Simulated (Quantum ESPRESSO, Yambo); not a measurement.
# Quasiparticle renormalisation factor Z of KBr near the gap from valence density and ε∞

## What is wanted

A GW correction to a band energy is usually evaluated at the Kohn-Sham energy and then multiplied by

Z = 1/(1 − Σ′), Σ′ = dΣ/dE

Z is also the share of a photoemission line that stays in the main peak; the rest goes into satellites. For rock-salt KBr the question is whether the valence density and ε∞ alone give a Z good enough to scale gap corrections or to check a GW run. Only the electronic part is treated. Coupling to the lattice, which is strong in alkali halides, is left out.

## The model

Exchange does not depend on frequency, so the slope comes from the correlation part of the self-energy, built from G and

W(q,ω) − v(q) = v(q)[ε⁻¹(q,ω) − 1], v(q) = 4π(e²/4πε₀)/q²

The first approximation is a homogeneous medium, without local fields. The second is a single pole at each wavenumber:

ε⁻¹(q,ω) − 1 = ωₚ²/(ω² − ω̃²)

At high frequency this obeys the f-sum rule. At ω = 0 it must equal 1/ε(q) − 1, which fixes the pole:

ω̃ = ωₚ/√(1 − 1/ε(q))

Splitting into partial fractions gives

ε⁻¹(q,ω) − 1 = (1 − 1/ε(q)) (ω̃/2) [1/(ω − ω̃) − 1/(ω + ω̃)]

The frequency integral with G then yields, for a state of energy E₀ and intermediate states m,

Σᶜ(E) = Σₘ ∫ d³q/(2π)³ |Mₘ(q)|² v(q)(1 − 1/ε(q)) (ħω̃/2)/(E − Eₘ ± ħω̃)

where Mₘ(q) is the matrix element of the plane wave. The plus sign holds for filled m, the minus sign for empty m. Differentiation at E = E₀ gives a negative term in both cases. For a state at a band edge, both denominators have the magnitude ħω̃ + |Eₘ − E₀|.

The third approximation replaces |Eₘ − E₀| by the free recoil R = ħ²q²/2m₀. This is the mean of the signed difference Eₘ − E₀, so its use for the modulus is an assumption. Closure, Σₘ|Mₘ|² = 1, removes the sum over states. With d³q = 4πq² dq, the factor q² cancels that in v(q):

−Σ′ = (2/π)(e²/4πε₀) ∫ dq f(q)

f(q) = (1 − 1/ε(q)) ħω̃/[2(ħω̃ + R)²]

The static screening is an interpolation:

ε(q) = 1 + [1/(ε∞ − 1) + q²/q_TF² + (R/ħωₚ)²]⁻¹

It returns ε∞ at q = 0 and Thomas-Fermi screening when the gap term vanishes. At large q, 1 − 1/ε tends to (ħωₚ/R)², so ħω̃ tends to R, as it should for a free electron.

## Working

| quantity | symbol | value | unit | origin |
| --- | --- | --- | --- | --- |
| volume of the cell | V | 71.87 | Å³ | from the cell |
| valence electrons in the cell: 1 K × 1 + 1 Br × 7 | N | 8 | – | counted from the periodic table |
| origin of the cell | cell | measured (diffraction) | – | structure |
| k-point mesh of the calculation | k | 4×4×4 | – | setting of the run |
| RPA dielectric constant with local fields on the mesh of the run | ε_∞ | 2.370 | – | computed [1] |
| Kohn-Sham gap on the mesh | E_g | 4.436 | eV | computed [2] |
| frequency treatment of the reference | ω | Godby-Needs plasmon pole | – | setting of the run |

[1] Computed: Yambo 5.3.0, RPA response with local fields on PBE, plane waves, norm-conserving pseudopotentials.

[2] Computed: Yambo 5.3.0, G0W0 on PBE, plane waves, norm-conserving pseudopotentials.

Constants: ħ^2/2m_0 = 3.81 eV Å²; e^2/4πε_0 = 14.4 eV Å; a_B = 0.52918 Å.

The cell is measured; ε∞ is computed. The starting structure of one or more of the runs came from the Crystallography Open Database. The gap does not enter Z.

The valence density is

n = N/V = 8/71.87 Å³ = 0.1113 Å⁻³

The plasma energy follows from it:

ħωₚ = √[8πn (e²/4πε₀)(ħ²/2m₀)] = √(2.797 Å⁻³ × 14.4 eV Å × 3.81 eV Å²) = 12.39 eV

The Thomas-Fermi wavenumber is

q_TF = √[4(3π²n)^(1/3)/(πa_B)] = √[4 × (3.295)^(1/3)/1.662] Å⁻¹ = 1.892 Å⁻¹

In the long-wave limit the pole lies at

ħω̃₀ = 12.39 eV/√(1 − 1/2.370) = 16.3 eV

This is the model's distance of the plasmon satellite below a valence peak. It is far above the Kohn-Sham gap of 4.436 eV, so the pole stands for a broad range of interband transitions.

The integral is done by the midpoint rule. At the centre of each interval of 0.5 Å⁻¹, R, ε(q), ħω̃ and f(q) are evaluated in turn. Recalculating f from the rounded columns can change its last digit.

model screening and integrand at the centres of intervals of 0.5 1/Å (from the model's formulas):

| q (1/Å) | 1/ε | ħω̃ (eV) | recoil (eV) | integrand (1/eV) |
| --- | --- | --- | --- | --- |
| 0.25 | 0.428 | 16.4 | 0.238 | 0.0170 |
| 0.75 | 0.478 | 17.1 | 2.14 | 0.0120 |
| 1.25 | 0.583 | 19.2 | 5.95 | 0.00633 |
| 1.75 | 0.712 | 23.1 | 11.7 | 0.00275 |
| 2.25 | 0.820 | 29.2 | 19.3 | 0.00112 |
| 2.75 | 0.892 | 37.7 | 28.8 | 4.60×10⁻⁴ |
| 3.25 | 0.934 | 48.2 | 40.2 | 2.03×10⁻⁴ |
| 3.75 | 0.959 | 61.2 | 53.6 | 9.52×10⁻⁵ |
| 4.25 | 0.973 | 75.4 | 68.8 | 4.89×10⁻⁵ |

The last column adds up to 0.0400 eV⁻¹. Beyond the table f falls as ħ²ωₚ²/(8R³), that is as q⁻⁶, and the omitted tail is well below one per cent. Multiplying by the interval width gives

−Σ′ = (2 × 14.4 eV Å/π) × 0.0400 eV⁻¹ × 0.5 Å⁻¹ = 0.183

Z = 1/(1 + 0.183) = 0.845

| step | symbol | value | unit |
| --- | --- | --- | --- |
| valence-electron density | n | 0.1113 | 1/Å³ |
| free-electron plasma energy | ħω_p | 12.39 | eV |
| Thomas-Fermi wavenumber | q_TF | 1.892 | 1/Å |
| sum of the integrand | Σf | 0.0400 | 1/eV |
| minus the slope | -Σ' | 0.183 | – |
| renormalisation factor | Z | 0.845 | – |
| energy of the plasmon satellite below a valence peak, long-wave limit | ħω~_0 | 16.3 | eV |

## The answer and its doubt

| quantity | by hand | reference | unit | hand value less reference |
| --- | --- | --- | --- | --- |
| Z, against G₀W₀ at the valence-band top | 0.845 | 0.828 (a) | – | +0.017 (+2.1 %) |
| Z, against the conduction-band bottom | 0.845 | 0.874 (a) | – | −0.029 (−3.3 %) |
| slope, against the mean of the two edges | 0.183 | 0.176 (a) | – | +0.0070 (+4.0 %) |

(a) Full calculation, as in [2].

The reference is a G₀W₀ calculation on PBE with a Godby-Needs plasmon pole, not a measurement. The estimate lies between its two edges, 0.017 above the valence value and 0.029 below the conduction value. A homogeneous model has one Z and cannot give the 0.046 between them. A likely reason for the order of the edges, argued here and not shown, is that the valence top is made of compact Br 4p orbitals, sitting where the polarisable charge is densest, while the conduction bottom is a spread-out s-like state.

For scaling a gap correction, Z ≈ 0.85 is good to about 0.03 against a one-pole GW calculation, or some 0.03 eV for each eV of unscaled correction. As a check on a GW run it can expose a gross error in Z, but not one of a few hundredths. It does not serve where the difference between the edges matters.

The comparison does not test the single pole itself, because the reference has one too. Where recoil is small, the slope is proportional to the average of 1/ω over the excitations that make up the static response. The static limit and the f-sum rule fix their average of ω². For a given average of ω², the average of 1/ω is smallest when all the weight sits at one frequency. Spreading the weight, including towards the gap, therefore steepens the slope, and the model's Z is biased towards one.

## What would do better

A GW calculation with full frequency integration, at both edges, would remove the single pole and keep the true matrix elements. It should keep the K 3s and 3p electrons among the valence electrons, as the reference used here already does. A photoemission measurement of satellite weight would be a less direct test, since it also contains lattice coupling and losses of the electron on its way out.

## Which input limits the accuracy

With s = ħω̃/(ħω̃ + R) and A = 1 − 1/ε(q), differentiating f gives

∂ln f/∂ln ε∞ = (½ + s) A ε∞/(ε∞ − 1)²

∂ln f/∂ln n = ½ − s + (½ + s) A [q²/(3q_TF²) + (R/ħωₚ)²]

Averaged over the table with f as weight, these are about 0.9 and −0.3. The slope thus grows almost in proportion to ε∞ and falls slowly with density. A change in slope alters Z by about −0.7 times that change.

An error of 5 % in ε∞, a reasonable allowance for RPA on PBE in a wide-gap halide, moves Z by less than 0.01. The measured volume matters still less.

The limiting input is the electron count N. The K 3s and 3p shells are left out of the estimate, though not of the reference, yet 3p is shallow enough for its excitations to lie not far above the model's pole. Counting these eight electrons doubles n and, at fixed ε∞, raises Z by roughly 0.02. That probably overstates their effect, since they contribute little to ε∞ but push the whole pole upward. The shift is nevertheless larger than the difference between the estimate and the mean of the two edges, so the close agreement in mean slope depends partly on the choice N = 8.

Measured cost of this study's runs, whether or not they are used above (PBE, KBr, 2 atoms, cutoff 76 Ry), all on 4 MPI ranks of Arm Neoverse V2, shared host:

| program | run | k-mesh | bands | wall time |
| --- | --- | --- | --- | --- |
| Quantum ESPRESSO's pw.x | SCF | 6×6×6 | – | 8 s |
| Quantum ESPRESSO's pw.x | states at fixed density | 4×4×4 | 312 | 39 s |

Each time is that of one step. Some steps read the files of earlier runs, which need not all be listed here.

[This study's Quantum ESPRESSO runs used version 7.5.]
